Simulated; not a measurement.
# Polarisability and absorbance of two-dimensional TiS2 (model structure)

A sheet has no bulk dielectric constant, so the results for TiS2 (model structure) are given per area. The cell was made here by substitution or stacking, whether or not such a phase is known.

Calculated with an electronic-structure code; DFT, PBE, plane-wave PAW, default files, scalar-relativistic, independent-particle optical response without local fields.

Report form: the programs' logs are mostly left out.

## 1. The structure

The cell holds 6 atoms: 2 Ti and 4 S. Cell: a = 3.426 Å, b = 3.426 Å, c = 41.213 Å, α = 90.0°, β = 90.0°, γ = 120.0°. A layer of TiS2 put 3.1 Å above a layer of TiS2 on their mean lattice constant, shifted by (0.667, 0.333) and turned by 180 degrees. Vacuum lies along c. The height across the vacuum is the one that the program set for its solve, not the one typed.

As a file:

```cif
data_structure
_symmetry_space_group_name_H-M 'P 1'
_symmetry_Int_Tables_number 1
_cell_length_a 3.4257
_cell_length_b 3.4257
_cell_length_c 41.2127
_cell_angle_alpha 90.000
_cell_angle_beta 90.000
_cell_angle_gamma 120.000
_cell_volume 418.86
loop_
_atom_site_label
_atom_site_type_symbol
_atom_site_fract_x
_atom_site_fract_y
_atom_site_fract_z
_atom_site_occupancy
Ti1 Ti 0.00000 0.00000 0.22817 1
Ti2 Ti 0.66667 0.33333 0.37140 1
S3 S 0.66667 0.33333 0.26213 1
S4 S 0.33333 0.66667 0.19412 1
S5 S 0.00000 0.00000 0.40537 1
S6 S 0.33333 0.66667 0.33735 1
```

## 2. Relaxation

The structure was built or cut out here, so it is relaxed before any spectrum is computed.

This step: DFT, PBE, plane-wave PAW, default files, scalar-relativistic, relaxation.

input.yaml

```yaml
crystal:
  lattice:
    - [3.42574169, 0.0, 0.0]
    - [-1.71287085, 2.96677933, 0.0]
    - [0.0, 0.0, 24.7063289]
  atoms:
    - { symbol: Ti, position: [0.0, 0.0, 0.38060363] }
    - { symbol: Ti, position: [0.66666667, 0.33333333, 0.61953692] }
    - { symbol: S, position: [0.66666667, 0.33333333, 0.43726304] }
    - { symbol: S, position: [0.33333333, 0.66666667, 0.32380367] }
    - { symbol: S, position: [0.0, 0.0, 0.67619633] }
    - { symbol: S, position: [0.33333334, 0.66666666, 0.56273696] }
  periodic: [true, true, false]
kpoints:
  mp_grid: { grid: [9, 9, 1] }
scf:
  occupations: { method: fermi_dirac, width: 0.05 }
hamiltonian:
  xc: pbe
  pseudopotentials: { kind: paw }
  dispersion: d3bj
output:
  forces: true
  stress: true
relax:
  f_tol: 0.02
  max_steps: 50
  cell: {}
```

Command:

```bash
dft run input.yaml --threads 4 --pin off --max-ram 8192MiB --backend cpu --events-out ev --progress --plain --runs-dir out
```

The job ended after 13 s (4 threads of Intel Xeon Platinum 8559C (Emerald Rapids), shared host; peak memory 0.79 GiB).

With the open boundary the program solves in a cell lengthened to 41.2 Å along the normal; volumes below are of that cell.

Relaxation path:

| step | energy less that of the first step (eV) | largest force component (eV/Å) | volume (Å³) |
| --- | --- | --- | --- |
| 1 | 0.0000 | 0.1070 | 418.86 |
| 2 | -0.0385 | 0.3278 | 402.27 |
| 3 | -0.0507 | 0.0274 | 404.15 |
| 4 | -0.0515 | 0.0263 | 403.75 |
| 5 | -0.0518 | 0.0046 | 403.11 |
| 6* | -0.0515 | 0.0045 | 403.11 |

Relaxation steps marked * repeat the geometry before them on a plane-wave basis chosen anew for their cell, so energy and pressure can jump there.

Forces are held to the 6 operations that the run works with; a distortion that breaks them can't arise in this run.

| cell as run | before | after | change |
| --- | --- | --- | --- |
| a (Å) | 3.426 | 3.361 | -1.9 % |
| b (Å) | 3.426 | 3.361 | -1.9 % |

The atoms that moved most (Å, along periodic axes as changes of fractional coordinates times the final cell, across vacuum about the mean position):

| atom | dx | dy | dz | length |
| --- | --- | --- | --- | --- |
| S6 | 0.000 | 0.000 | -0.120 | 0.120 |
| S3 | 0.000 | 0.000 | 0.118 | 0.118 |
| Ti1 | 0.000 | 0.000 | 0.091 | 0.091 |
| Ti2 | 0.000 | 0.000 | -0.090 | 0.090 |
| S4 | 0.000 | 0.000 | 0.054 | 0.054 |
| S5 | 0.000 | 0.000 | -0.053 | 0.053 |

The relaxation ends with a largest force component of 0.0045 eV/Å.

## 3. Ground state and bands

First the ground state: is it a metal or has it a gap?

This step: DFT, PBE, plane-wave PAW, default files, scalar-relativistic, ground state.

input.yaml

```yaml
crystal:
  lattice:
    - [3.3607067124, 2.8e-09, 0.0]
    - [-1.6803533587, 2.9104573862, 0.0]
    - [0.0, 0.0, 41.2126579198]
  atoms:
    - { symbol: Ti, position: [0.0, 0.0, 0.2303724956] }
    - { symbol: Ti, position: [0.6666666667, 0.3333333333, 0.3692210637] }
    - { symbol: S, position: [0.6666666667, 0.3333333333, 0.2649985346] }
    - { symbol: S, position: [0.3333333333, 0.6666666667, 0.1954170689] }
    - { symbol: S, position: [0.0, 0.0, 0.4040786219] }
    - { symbol: S, position: [0.3333333333, 0.6666666667, 0.3344484641] }
  periodic: [true, true, false]
kpoints:
  mp_grid: { grid: [9, 9, 1] }
  band_path:
    path:
      - [0.0, 0.0, 0.0]
      - [0.5, 0.0, 0.0]
      - [0.33333333, 0.33333333, 0.0]
      - [0.0, 0.0, 0.0]
    npoints: 20
scf:
  occupations: { method: fermi_dirac, width: 0.05 }
  n_extra_bands: 10
hamiltonian:
  xc: pbe
  pseudopotentials: { kind: paw }
  dispersion: d3bj
output:
  forces: true
  stress: true
  populations: true
  write_bands: true
```

Run time: 8.4 s. Hardware: 4 threads; peak memory 1 GiB.

Read-outs, printed or worked out from the files:

* free energy: -8617.3071 eV
* Fermi energy: -5.778 eV
* electrons: 48
* symmetry operations: 6
* gap on the path: 0 eV

There are states at the Fermi level within the smearing, so the occupations stay smeared and the carriers get a Drude term.

Electronic bands along the path, in eV, zero at the Fermi level; # counts the bands kept:

| point | #13 | #14 | #15 | #16 | #17 | #18 | #19 | #20 |
| --- | --- | --- | --- | --- | --- | --- | --- | --- |
| Γ | 0.06 | 0.06 | 0.15 | 0.15 | 0.52 | 0.52 | 0.53 | 0.53 |
| halfway | -1.27 | -1.21 | -1.10 | -0.93 | 0.37 | 0.42 | 1.56 | 1.61 |
| M | -2.09 | -1.79 | -1.41 | -1.25 | 0.01 | 0.05 | 1.63 | 1.65 |
| halfway | -2.48 | -2.32 | -2.05 | -1.97 | 0.74 | 0.81 | 1.68 | 1.71 |
| K | -2.57 | -2.45 | -2.36 | -2.23 | 1.29 | 1.30 | 1.60 | 1.69 |
| halfway | -2.06 | -2.03 | -1.17 | -1.07 | 0.81 | 0.85 | 1.29 | 1.43 |
| Γ | 0.06 | 0.06 | 0.15 | 0.15 | 0.52 | 0.52 | 0.53 | 0.53 |

## 4. Spectrum

The spectrum is a sum over vertical transitions between filled and empty bands at the fixed density, so many empty bands are needed.

This step: DFT, PBE, plane-wave PAW, default files, scalar-relativistic, independent-particle optical response without local fields.

Edit input.yaml of step 3 so:

```diff
@@ -14,13 +14,5 @@
 kpoints:
-  mp_grid: { grid: [9, 9, 1] }
-  band_path:
-    path:
-      - [0.0, 0.0, 0.0]
-      - [0.5, 0.0, 0.0]
-      - [0.33333333, 0.33333333, 0.0]
-      - [0.0, 0.0, 0.0]
-    npoints: 20
+  mp_grid: { grid: [12, 12, 1] }
 scf:
-  occupations: { method: fermi_dirac, width: 0.05 }
-  n_extra_bands: 10
+  occupations: { method: fermi_dirac, width: 0.1 }
 hamiltonian:
@@ -28,7 +20,9 @@
   pseudopotentials: { kind: paw }
-  dispersion: d3bj
 output:
-  forces: true
-  stress: true
-  populations: true
-  write_bands: true
+  optics:
+    e_range: [0, 12]
+    de: 0.05
+    sigma: 0.1
+    drude_damping: 0.05
+    nscf_kmesh: { grid: [18, 18, 1] }
+    bands: { spectra_wanted_up_to: 12 }
```

Run time: 98 s. Hardware: 4 threads; peak memory 2 GiB; 6.2 min of CPU time.

Numbers from this step:

- strongest absorbance peak: 1.547 eV
- peak absorbance: 28.01 %
- bands summed: 96
- spectra valid up to: 19.96 eV
- program's estimate of the k-sum error in Im epsilon: 0.08 %
- electrons in the f-sum: 34.31

The absorbance of the free sheet, E ∥ x or y has structure finer than the step of the table below, so its rows give means over 0.25 eV, whole bins alone (the curve runs from 0.3 to 12 eV). Peaks (eV: height): 1.550: 28.0, 4.150: 27.2, 5.150: 23.8, 8.250: 15.2, 10.150: 23.9.

The absorbance of the free sheet, E ∥ x or y by photon energy; means over each step:

| photon energy (eV) | absorbance of the free sheet, E ∥ x or y (%) |
| --- | --- |
| 0.50 | 1.86 |
| 0.75 | 3.78 |
| 1.00 | 6.72 |
| 1.25 | 13.2 |
| 1.50 | 25.7 |
| 1.75 | 19.5 |
| 2.00 | 10.6 |
| 2.25 | 7.39 |
| 2.50 | 6.40 |
| 2.75 | 6.83 |
| 3.00 | 11.6 |
| 3.25 | 12.3 |
| 3.50 | 12.7 |
| 3.75 | 18.3 |
| 4.00 | 24.1 |
| 4.25 | 24.8 |
| 4.50 | 21.1 |
| 4.75 | 21.0 |
| 5.00 | 22.2 |
| 5.25 | 21.2 |
| 5.50 | 15.6 |
| 5.75 | 14.8 |
| 6.00 | 15.5 |
| 6.25 | 11.2 |
| 6.50 | 8.45 |
| 6.75 | 9.08 |
| 7.00 | 6.15 |
| 7.25 | 5.65 |
| 7.50 | 4.71 |
| 7.75 | 5.22 |
| 8.00 | 9.64 |
| 8.25 | 14.4 |
| 8.50 | 11.2 |
| 8.75 | 13.0 |
| 9.00 | 15.8 |
| 9.25 | 18.9 |
| 9.50 | 20.5 |
| 9.75 | 20.7 |
| 10.00 | 23.3 |
| 10.25 | 23.5 |
| 10.50 | 23.1 |
| 10.75 | 21.6 |
| 11.00 | 21.4 |
| 11.25 | 21.6 |
| 11.50 | 20.2 |
| 11.75 | 20.1 |

The Im polarisability per area, E ∥ x or y has structure finer than the step of the table below, so its rows give means over 0.5 eV, whole bins alone (the curve runs from 0.3 to 12 eV). Peaks (eV: height): 1.50: 41.1, 4.10: 14.7.

Table of Im polarisability per area, E ∥ x or y by photon energy; means over each step:

| photon energy (eV) | Im polarisability per area, E ∥ x or y (Å) |
| --- | --- |
| 1.0 | 11.6 |
| 1.5 | 32.0 |
| 2.0 | 10.5 |
| 2.5 | 4.37 |
| 3.0 | 6.32 |
| 3.5 | 6.90 |
| 4.0 | 12.8 |
| 4.5 | 9.86 |
| 5.0 | 9.15 |
| 5.5 | 5.68 |
| 6.0 | 4.61 |
| 6.5 | 2.41 |
| 7.0 | 1.68 |
| 7.5 | 1.08 |
| 8.0 | 2.19 |
| 8.5 | 2.58 |
| 9.0 | 3.34 |
| 9.5 | 4.29 |
| 10.0 | 4.76 |
| 10.5 | 4.54 |
| 11.0 | 3.97 |
| 11.5 | 3.60 |

The Re polarisability per area, E ∥ x or y by photon energy:

| photon energy (eV) | Re polarisability per area, E ∥ x or y (Å) |
| --- | --- |
| 0.50 | 6.34 |
| 0.75 | 16.4 |
| 1.00 | 19.4 |
| 1.25 | 26.3 |
| 1.50 | 11.5 |
| 1.75 | -12.6 |
| 2.00 | -6.71 |
| 2.25 | -2.37 |
| 2.50 | 0.782 |
| 2.75 | 4.01 |
| 3.00 | 5.12 |
| 3.25 | 4.13 |
| 3.50 | 4.77 |
| 3.75 | 8.39 |
| 4.00 | 4.94 |
| 4.25 | -1.27 |
| 4.50 | -1.75 |
| 4.75 | -1.07 |
| 5.00 | -1.45 |
| 5.25 | -4.68 |
| 5.50 | -4.31 |
| 5.75 | -2.56 |
| 6.00 | -3.66 |
| 6.25 | -3.67 |
| 6.50 | -2.54 |
| 6.75 | -1.92 |
| 7.00 | -2.00 |
| 7.25 | -1.08 |
| 7.50 | -0.290 |
| 7.75 | 0.704 |
| 8.00 | 1.89 |
| 8.25 | 0.745 |
| 8.50 | 0.567 |
| 8.75 | 1.47 |
| 9.00 | 1.37 |
| 9.25 | 1.43 |
| 9.50 | 0.761 |
| 9.75 | 0.479 |
| 10.00 | 0.134 |
| 10.25 | -0.700 |
| 10.50 | -0.982 |
| 10.75 | -1.45 |
| 11.00 | -1.40 |
| 11.25 | -1.60 |
| 11.50 | -2.02 |
| 11.75 | -1.82 |
| 12.00 | -2.10 |

## 5. What came out

| Item | Value |
| --- | --- |
| gap on the path | 0 eV |
| strongest absorbance peak | 1.55 eV |
| peak absorbance | 28.0 % |

**Reading.** At this level (PBE, independent particles) the TiS2 sheet is metallic or nearly so and absorbs 7.2 % of green light at normal incidence. In the base run the highest peak of the absorbance, the carriers’ rise at the lowest energies apart, is 28.0 % of normally incident light, at 1.55 eV (E ∥ x, up to 12 eV). In the base run ε includes the program's bounded estimate of what the bands above those summed add. The carriers' damping of 0.05 eV is typed, not computed; it shapes the response at the lowest energies. The run has no spin polarisation; magnetic order or correlation, untested here, could change the spectrum. In the base run the cell is 41.2 Å high, and the in-plane polarisability is (ε − 1) times that height over 4π; a run in another cell uses its own height. Bands touch or overlap by little at this level, so the carriers are few and their weight hangs on smearing, mesh and functional. The Fermi-Dirac width of 0.1 eV acts as an electron temperature of 1200 K in the carriers' term.

[Logs are printed without paths, hosts, clocks, repeated set-up lines and the standing remarks that a program may print on its own settings, such as how far it seeks lower states.]

[Hosts, paths, dates, database ids (printed as entryN), source tags and the programs' standing remarks are cut or masked in the printed files.]
